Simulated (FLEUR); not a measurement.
# Collinear magnetic orders of FeS2 (Marcasite) with FLEUR, part 3 of 3

Does FeS2 (Marcasite) prefer parallel or opposed moments?

FLEUR MaX-R8.1; PBE with U = 4.5 eV on Fe d; all-electron FLAPW, Dirac cores, scalar-relativistic bands.

So far. Step 2 (Run 1 (ferro ++)): After 41 cycles the largest moment stands at 2.17 μB. Step 3 (Run 2 (antiferro +-)): It lies 65.7 meV a seeded atom over the first start, and its largest moment is 2.59 μB against 2.17 μB.

The database entry behind the starting cell differs from later determinations by our own check (an axis about 0.6 % short against later determinations), so it need not match the best structure at ambient conditions.

## (5) Order 4, typed as antiferro q=(0,1/2,0) +-+-

An opposed order shows whether neighbours prefer unlike signs.

The cell is doubled to 12 atoms to hold this order. The mesh is halved along the doubled vector, so that both cells sample the same points.

Contents of inp.xml:

```
<?xml version="1.0" encoding="UTF-8" standalone="no"?>
<fleurInput fleurInputVersion="0.39">
   <comment>
      FeS2
   </comment>
   <calculationSetup>
      <cutoffs Kmax="4.4" Gmax="13.2" GmaxXC="13.2" numbands="0"/>
      <scfLoop itmax="120" minDistance="0.0001" maxIterBroyd="15" imix="Anderson" alpha="0.05" precondParam="0.0" spinf="2.0" sdNocoIR="T"/>
      <coreElectrons ctail="T" frcor="F" kcrel="0" coretail_lmax="0"/>
      <xcFunctional name="pbe" relativisticCorrections="F"/>
      <magnetism jspins="2"/>
      <soc l_soc="F" theta="0.0" phi="0.0" spav="F"/>
      <expertModes spex="0" secvar="F"/>
      <geometryOptimization l_f="F" forcealpha="1.0" forcemix="BFGS" epsdisp="0.00001" epsforce="0.00001"/>
      <ldaU l_linMix="F" mixParam="0.05" spinf="1.0"/>
   </calculationSetup>
   <cell>
      <bzIntegration valenceElectrons="112.0" mode="hist" fermiSmearingEnergy="0.00183747">
         <kPointListSelection listName="default-1"/>
         <xi:include xmlns:xi="http://www.w3.org/2001/XInclude" href="kpts.xml"> </xi:include>
      </bzIntegration>
      <xi:include xmlns:xi="http://www.w3.org/2001/XInclude" href="sym.xml"> </xi:include>
      <bulkLattice scale="1.0">
         <bravaisMatrix>
            <row-1>    8.3903839932240007     0.0000000000000000     0.0000000000000000</row-1>
            <row-2>    0.0000000000000000    20.3712476231879975     0.0000000000000000</row-2>
            <row-3>    0.0000000000000000     0.0000000000000000     6.3683770399019997</row-3>
         </bravaisMatrix>
      </bulkLattice>
   </cell>
   <atomSpecies>
      <species name="Iron (Fe) 4.000" element="Fe" atomicNumber="26">
         <mtSphere radius="2.47" gridPoints="817" logIncrement="0.015"/>
         <atomicCutoffs lmax="10" lnonsphr="8"/>
         <electronConfig flipSpins="F">
            <coreConfig>(1s1/2) (2s1/2) (2p1/2) (2p3/2)</coreConfig>
            <valenceConfig>(3s1/2) (3p1/2) (3p3/2) (4s1/2) (3d3/2) (3d5/2)</valenceConfig>
            <stateOccupation state="(3d3/2)" spinUp="2.0" spinDown="0.4"/>
            <stateOccupation state="(3d5/2)" spinUp="3.0" spinDown="0.6"/>
         </electronConfig>
         <energyParameters s="4" p="4" d="3" f="4"/>
         <ldaU l="2" U="4.5" J="0.0" l_amf="F"/>
         <lo type="SCLO" l="0" n="3" eDeriv="0"/>
         <lo type="SCLO" l="1" n="3" eDeriv="0"/>
      </species>
      <species name="Iron (Fe) -4.000" element="Fe" atomicNumber="26">
         <mtSphere radius="2.47" gridPoints="817" logIncrement="0.015"/>
         <atomicCutoffs lmax="10" lnonsphr="8"/>
         <electronConfig flipSpins="F">
            <coreConfig>(1s1/2) (2s1/2) (2p1/2) (2p3/2)</coreConfig>
            <valenceConfig>(3s1/2) (3p1/2) (3p3/2) (4s1/2) (3d3/2) (3d5/2)</valenceConfig>
            <stateOccupation state="(3d3/2)" spinUp="0.4" spinDown="2.0"/>
            <stateOccupation state="(3d5/2)" spinUp="0.6" spinDown="3.0"/>
         </electronConfig>
         <energyParameters s="4" p="4" d="3" f="4"/>
         <ldaU l="2" U="4.5" J="0.0" l_amf="F"/>
         <lo type="SCLO" l="0" n="3" eDeriv="0"/>
         <lo type="SCLO" l="1" n="3" eDeriv="0"/>
      </species>
      <species name="Sulfur (S)" element="S" atomicNumber="16">
         <mtSphere radius="1.61" gridPoints="533" logIncrement="0.021"/>
         <atomicCutoffs lmax="6" lnonsphr="4"/>
         <electronConfig flipSpins="F">
            <coreConfig>(1s1/2) (2s1/2) (2p1/2) (2p3/2)</coreConfig>
            <valenceConfig>(3s1/2) (3p1/2) (3p3/2)</valenceConfig>
            <stateOccupation state="(3p1/2)" spinUp="0.666667" spinDown="0.666667"/>
            <stateOccupation state="(3p3/2)" spinUp="1.333333" spinDown="1.333333"/>
         </electronConfig>
         <energyParameters s="3" p="3" d="3" f="4"/>
      </species>
   </atomSpecies>
   <atomGroups>
      <atomGroup species="Iron (Fe) 4.000">
         <relPos label="                   1">.0000000000 .0000000000 .0000000000</relPos>
         <relPos label="                   3">1.000/2.000 1.000/4.000 1.000/2.000</relPos>
         <force calculate="T" relaxXYZ="TTT"/>
      </atomGroup>
      <atomGroup species="Iron (Fe) -4.000">
         <relPos label="                   2">.0000000000 1.000/2.000 .0000000000</relPos>
         <relPos label="                   4">1.000/2.000 -1.000/4.000 1.000/2.000</relPos>
         <force calculate="T" relaxXYZ="TTT"/>
      </atomGroup>
      <atomGroup species="Sulfur (S)">
         <relPos label="                   5">.2030000000 3.000/16.000 .0000000000</relPos>
         <relPos label="                  11">-.2970000000 1.000/16.000 1.000/2.000</relPos>
         <force calculate="T" relaxXYZ="TTT"/>
      </atomGroup>
      <atomGroup species="Sulfur (S)">
         <relPos label="                   6">.2030000000 -5.000/16.000 .0000000000</relPos>
         <relPos label="                  12">-.2970000000 -7.000/16.000 1.000/2.000</relPos>
         <force calculate="T" relaxXYZ="TTT"/>
      </atomGroup>
      <atomGroup species="Sulfur (S)">
         <relPos label="                   7">.2970000000 7.000/16.000 1.000/2.000</relPos>
         <relPos label="                  10">-.2030000000 -3.000/16.000 .0000000000</relPos>
         <force calculate="T" relaxXYZ="TTT"/>
      </atomGroup>
      <atomGroup species="Sulfur (S)">
         <relPos label="                   8">.2970000000 -1.000/16.000 1.000/2.000</relPos>
         <relPos label="                   9">-.2030000000 5.000/16.000 .0000000000</relPos>
         <force calculate="T" relaxXYZ="TTT"/>
      </atomGroup>
   </atomGroups>
   <output dos="F" band="F" slice="F">
      <bandDOS minEnergy="-.5*Htr" maxEnergy="0.5*Htr" sigma="0.015" storeEVData="T"/>
      <plotting iplot="0" polar="F">
         <plot TwoD="T" vec1="  1.0  0.0  0.0" vec2="  0.0  1.0  0.0" vec3="  0.0  0.0  1.0" zero="  0.0  0.0  0.0" file="plot"/>
      </plotting>
      <moessbauerParams electricFieldGradient="F" isomerShift="F" coreHyperfine="F" valenceHyperfine="F"/>
   </output>
</fleurInput>
```

Contents of crystal.txt:

```
FeS2
&input film=F cartesian=F /
4.44000000000  0.00000000000  0.00000000000
0.00000000000  10.78000000000  0.00000000000
0.00000000000  0.00000000000  3.37000000000
1.8897261246
1.0 1.0 1.0

12
26 0.00000000000  0.00000000000  0.00000000000 : 4.000
26 0.00000000000  0.50000000000  0.00000000000 : -4.000
26 0.50000000000  0.25000000000  0.50000000000 : 4.000
26 0.50000000000  0.75000000000  0.50000000000 : -4.000
16 0.20300000000  0.18750000000  0.00000000000
16 0.20300000000  0.68750000000  0.00000000000
16 0.29700000000  0.43750000000  0.50000000000
16 0.29700000000  0.93750000000  0.50000000000
16 0.79700000000  0.31250000000  0.00000000000
16 0.79700000000  0.81250000000  0.00000000000
16 0.70300000000  0.06250000000  0.50000000000
16 0.70300000000  0.56250000000  0.50000000000

&kpt div1=6 div2=2 div3=8 gamma=T /
```

On the command line:

```console
$ OMP_NUM_THREADS=1 inpgen -f crystal.txt > inpgen.log  # inp.xml is then edited as shown
$ OMP_NUM_THREADS=1 mpirun -n 4 fleur_MPI > fleur.log
```

The log of the run:

```text
[banner, memory and clock lines left out]
Welcome to FLEUR        (www.flapw.de)
      MaX-Release 8.1          (www.max-centre.eu)

 ========== k-point set info ==========
 Selected k-point list: default-1
 k-point list type: mesh
 6 x 2 x 8
 Number of k points: 40

 [... set-up left out ...]
 no density matrix found ... skipping LDA+U
 Reset of history
 Iteration:     1   Distance:      31.42511519 me/bohr^3
 Iteration:     2   Distance:      21.15971174 me/bohr^3
 Iteration:     3   Distance:      19.38878636 me/bohr^3
 Iteration:     4   Distance:      12.31409622 me/bohr^3
[...]
[... left out ...]
            <freeEnergy value="-8284.3607224181"/>
            <extrapolationTo0K value="-8284.3599936635"/>
         </totalEnergy>
         [... left out ...]
         <ldaUDensityMatrixConvergence>
            <distance spin="1" distance="0.012495"/>
            <distance spin="2" distance="0.012495"/>
         </ldaUDensityMatrixConvergence>
         <densityConvergence units="me/bohr^3">
            <chargeDensity spin="1" distance="0.0618795292"/>
            <chargeDensity spin="2" distance="0.0618794283"/>
            <overallChargeDensity distance="0.0572763835"/>
            <spinDensity distance="0.1097073172"/>
         </densityConvergence>
      </iteration>
```

It took 45 min on 4 MPI ranks of Arm Neoverse V1, shared host; peak memory 1.2 GiB.

The run was cut off at its time limit.

After 28 cycles the density distance stands at 0.11 me/bohr³, above the threshold of 0.0001.

## (6) Run 5 (no spin polarisation)

A spinless run shows what the cell costs with no moments; under a U that can hold a penalty on part-filled orbitals beside the lost exchange.

The k list default-1 (kpts.xml, not shown) is a Γ-centred 6×4×8 mesh.

Contents of inp.xml:

```
<?xml version="1.0" encoding="UTF-8" standalone="no"?>
<fleurInput fleurInputVersion="0.39">
   <comment>
      FeS2
   </comment>
   <calculationSetup>
      <cutoffs Kmax="4.4" Gmax="13.2" GmaxXC="13.2" numbands="0"/>
      <scfLoop itmax="120" minDistance="0.0001" maxIterBroyd="15" imix="Anderson" alpha="0.05" precondParam="0.0" spinf="2.0" sdNocoIR="T"/>
      <coreElectrons ctail="T" frcor="F" kcrel="0" coretail_lmax="0"/>
      <xcFunctional name="pbe" relativisticCorrections="F"/>
      <magnetism jspins="1"/>
      <soc l_soc="F" theta="0.0" phi="0.0" spav="F"/>
      <expertModes spex="0" secvar="F"/>
      <geometryOptimization l_f="F" forcealpha="1.0" forcemix="BFGS" epsdisp="0.00001" epsforce="0.00001"/>
      <ldaU l_linMix="F" mixParam="0.05" spinf="1.0"/>
   </calculationSetup>
   <cell>
      <bzIntegration valenceElectrons="56.0" mode="hist" fermiSmearingEnergy="0.00183747">
         <kPointListSelection listName="default-1"/>
         <xi:include xmlns:xi="http://www.w3.org/2001/XInclude" href="kpts.xml"> </xi:include>
      </bzIntegration>
      <xi:include xmlns:xi="http://www.w3.org/2001/XInclude" href="sym.xml"> </xi:include>
      <bulkLattice scale="1.0">
         <bravaisMatrix>
            <row-1>    8.3903839932240007     0.0000000000000000     0.0000000000000000</row-1>
            <row-2>    0.0000000000000000    10.1856238115939988     0.0000000000000000</row-2>
            <row-3>    0.0000000000000000     0.0000000000000000     6.3683770399019997</row-3>
         </bravaisMatrix>
      </bulkLattice>
   </cell>
   <atomSpecies>
      <species name="Iron (Fe)" element="Fe" atomicNumber="26">
         <mtSphere radius="2.47" gridPoints="817" logIncrement="0.015"/>
         <atomicCutoffs lmax="10" lnonsphr="8"/>
         <electronConfig flipSpins="F">
            <coreConfig>(1s1/2) (2s1/2) (2p1/2) (2p3/2)</coreConfig>
            <valenceConfig>(3s1/2) (3p1/2) (3p3/2) (4s1/2) (3d3/2) (3d5/2)</valenceConfig>
            <stateOccupation state="(3d3/2)" spinUp="1.200000" spinDown="1.200000"/>
            <stateOccupation state="(3d5/2)" spinUp="1.800000" spinDown="1.800000"/>
         </electronConfig>
         <energyParameters s="4" p="4" d="3" f="4"/>
         <ldaU l="2" U="4.5" J="0.0" l_amf="F"/>
         <lo type="SCLO" l="0" n="3" eDeriv="0"/>
         <lo type="SCLO" l="1" n="3" eDeriv="0"/>
      </species>
      <species name="Sulfur (S)" element="S" atomicNumber="16">
         <mtSphere radius="1.61" gridPoints="533" logIncrement="0.021"/>
         <atomicCutoffs lmax="6" lnonsphr="4"/>
         <electronConfig flipSpins="F">
            <coreConfig>(1s1/2) (2s1/2) (2p1/2) (2p3/2)</coreConfig>
            <valenceConfig>(3s1/2) (3p1/2) (3p3/2)</valenceConfig>
            <stateOccupation state="(3p1/2)" spinUp="0.666667" spinDown="0.666667"/>
            <stateOccupation state="(3p3/2)" spinUp="1.333333" spinDown="1.333333"/>
         </electronConfig>
         <energyParameters s="3" p="3" d="3" f="4"/>
      </species>
   </atomSpecies>
   <atomGroups>
      <atomGroup species="Iron (Fe)">
         <relPos label="                   1">.0000000000 .0000000000 .0000000000</relPos>
         <relPos label="                   2">1.000/2.000 1.000/2.000 1.000/2.000</relPos>
         <force calculate="T" relaxXYZ="TTT"/>
      </atomGroup>
      <atomGroup species="Sulfur (S)">
         <relPos label="                   3">.2030000000 3.000/8.000 .0000000000</relPos>
         <relPos label="                   4">.2970000000 -1.000/8.000 1.000/2.000</relPos>
         <relPos label="                   5">-.2030000000 -3.000/8.000 .0000000000</relPos>
         <relPos label="                   6">-.2970000000 1.000/8.000 1.000/2.000</relPos>
         <force calculate="T" relaxXYZ="TTT"/>
      </atomGroup>
   </atomGroups>
   <output dos="F" band="F" slice="F">
      <bandDOS minEnergy="-.5*Htr" maxEnergy="0.5*Htr" sigma="0.015" storeEVData="T"/>
      <plotting iplot="0" polar="F">
         <plot TwoD="T" vec1="  1.0  0.0  0.0" vec2="  0.0  1.0  0.0" vec3="  0.0  0.0  1.0" zero="  0.0  0.0  0.0" file="plot"/>
      </plotting>
      <moessbauerParams electricFieldGradient="F" isomerShift="F" coreHyperfine="F" valenceHyperfine="F"/>
   </output>
</fleurInput>
```

Contents of crystal.txt:

```
FeS2
&input film=F cartesian=F /
4.44000000000  0.00000000000  0.00000000000
0.00000000000  5.39000000000  0.00000000000
0.00000000000  0.00000000000  3.37000000000
1.8897261246
1.0 1.0 1.0

6
26 0.00000000000  0.00000000000  0.00000000000
26 0.50000000000  0.50000000000  0.50000000000
16 0.20300000000  0.37500000000  0.00000000000
16 0.29700000000  0.87500000000  0.50000000000
16 0.79700000000  0.62500000000  0.00000000000
16 0.70300000000  0.12500000000  0.50000000000

&kpt div1=6 div2=4 div3=8 gamma=T /
```

The log of the run:

```text
[banner, memory and clock lines left out]
Welcome to FLEUR        (www.flapw.de)
      MaX-Release 8.1          (www.max-centre.eu)

 ========== k-point set info ==========
 Selected k-point list: default-1
 k-point list type: mesh
 6 x 4 x 8
 Number of k points: 60

 [... set-up left out ...]
 no density matrix found ... skipping LDA+U
 Reset of history
 Iteration:     1   Distance:      25.50970441 me/bohr^3
 Iteration:     2   Distance:      26.86734299 me/bohr^3
 Iteration:     3   Distance:      23.89389279 me/bohr^3
 Iteration:     4   Distance:      22.24696139 me/bohr^3
[...]
<sumOfEigenvalues value="    -2352.5272222375">
               <coreElectrons value="-2329.2689023045"/>
               <valenceElectrons value="-23.2583199331"/>
            </sumOfEigenvalues>
         [... left out ...]
            <freeEnergy value="-4142.2079645469"/>
            <extrapolationTo0K value="-4142.2079645469"/>
         </totalEnergy>
         [... left out ...]
         <ldaUDensityMatrixConvergence>
            <distance spin="1" distance="0.000006"/>
         </ldaUDensityMatrixConvergence>
         <densityConvergence units="me/bohr^3">
            <chargeDensity spin="1" distance="0.0000960333"/>
         </densityConvergence>
      </iteration>
```

The job ended after 1.7 min (4 MPI ranks; peak memory 0.32 GiB; 6.9 min of CPU time).

Numbers from this step:

* free energy: -112715.2208 eV
* program's band gap on this mesh (in a metal only a level spacing): 1.343 eV
* final state: non-magnetic (no spin polarisation)

It lies 333 meV a seeded atom under the first start (under a U so large a difference can come mostly from another filling of the orbitals).

## (7) The states side by side

Free energies are divided by the number of seeded atoms, so that cells of unlike size compare. Wavevectors q in the names are fractions of the primitive cell's reciprocal vectors.

Orders:

| start | final state | typed order kept | energy over the lowest (meV a seeded atom) | largest sphere moment (μB) | net moment (μB a primitive cell) | mesh matched | CPU time (s) |
| --- | --- | --- | --- | --- | --- | --- | --- |
| ferro ++ | ferromagnetic | yes | 332.9 | 2.169 | 3.991 | yes | 1504 |
| antiferro +- | antiferromagnetic | yes | 398.5 | 2.586 | 6.95e-4 | yes | 3511 |
| no spin polarisation | non-magnetic | - | 0 | 0 | 0 | yes | 412.9 |

Eigenvalues of the occupation matrices of the first corrected atom:

| start | majority spin | minority spin |
| --- | --- | --- |
| ferro ++ | 0.94 0.90 0.89 0.88 0.74 | 0.81 0.77 0.31 0.28 0.05 |
| antiferro +- | 0.94 0.92 0.91 0.90 0.85 | 0.77 0.51 0.31 0.31 0.08 |

## (8) What came out

```json
{"moments, largest by run": "2.17, 2.59, 0 μB", "spread of the energies": "399 meV a seeded atom"}
```

What this shows: The lowest run carries no moments; the runs that keep them are states of higher spin and lie above it. Their differences are no exchange energies.

[Logs and program files are shortened in this print: banners, set-up blocks, solver, clock and traceback lines can be left out without a mark of their own.]

[Logs are printed without paths, hosts, clocks, repeated set-up lines and the standing remarks that a program may print on its own settings, such as how far it seeks lower states.]

[Hosts, paths, dates, database ids (printed as entryN), source tags and the programs' standing remarks are cut or masked in the printed files.]

[Where a cell is said to come from a database of computed structures, the database is the Materials Project.]
